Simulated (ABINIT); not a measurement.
An input for ABINIT 10.8.3.22 (patched build) (KMgF3 (Pm-3m)):

```
acell 3*1.0 Angstrom
rprim 
  3.985900000000 0.000000000000 0.000000000000
  0.000000000000 3.985900000000 0.000000000000
  0.000000000000 0.000000000000 3.985900000000
ntypat 3
znucl 19 12 9
natom 5
typat 1 2 3 3 3
xred 
  0.500000000000 0.500000000000 0.500000000000
  0.000000000000 0.000000000000 0.000000000000
  0.500000000000 0.000000000000 0.000000000000
  0.000000000000 0.500000000000 0.000000000000
  0.000000000000 0.000000000000 0.500000000000
pp_dirpath "pseudos"
pseudos "K.upf, Mg.upf, F.upf"
ecut 38
ngkpt 2 2 2
nshiftk 1
shiftk 0 0 0
kptopt 1
chksymbreak 0
istwfk *1
occopt 1
irdwfk 1
optdriver 3
nband 67
ecuteps 4.5
inclvkb 2
awtr 1
symchi 1
gwcalctyp 1
nfreqre 0
nfreqim 16
indata_prefix "in"
outdata_prefix "out"
tmpdata_prefix "tmp"
```

```sh
abinit run.abi > log
```

**Question.** How long will it take on 1 MPI rank of Arm Neoverse V1, shared host, and how much memory?

It took 27 s; on shared hardware allow 14 s to 54 s. Peak host memory was 0.22 GiB.

[Paths, hosts, dates, memory and timing lines, banners, echoed tables and standing remarks are left out of the program output.]

[Logs are printed without paths, hosts, clocks, repeated set-up lines and the standing remarks that a program may print on its own settings, such as how far it seeks lower states.]

[Runs of the session that timed out or met a known fault of the program may be left out.]

[Hosts, paths, dates, database ids (printed as entryN), source tags and the programs' standing remarks are cut or masked in the printed files.]

[G0W0 gaps are taken among the corrected bands and points alone; a level outside them can change the order at an edge.]

[Where the unnamed code stands beside ABINIT at settings called matched, ABINIT's density can come from a denser mesh and the files from another edition; pairs whose starting gaps differed by over 0.03 eV were left out, so agreement reads better than it is.]
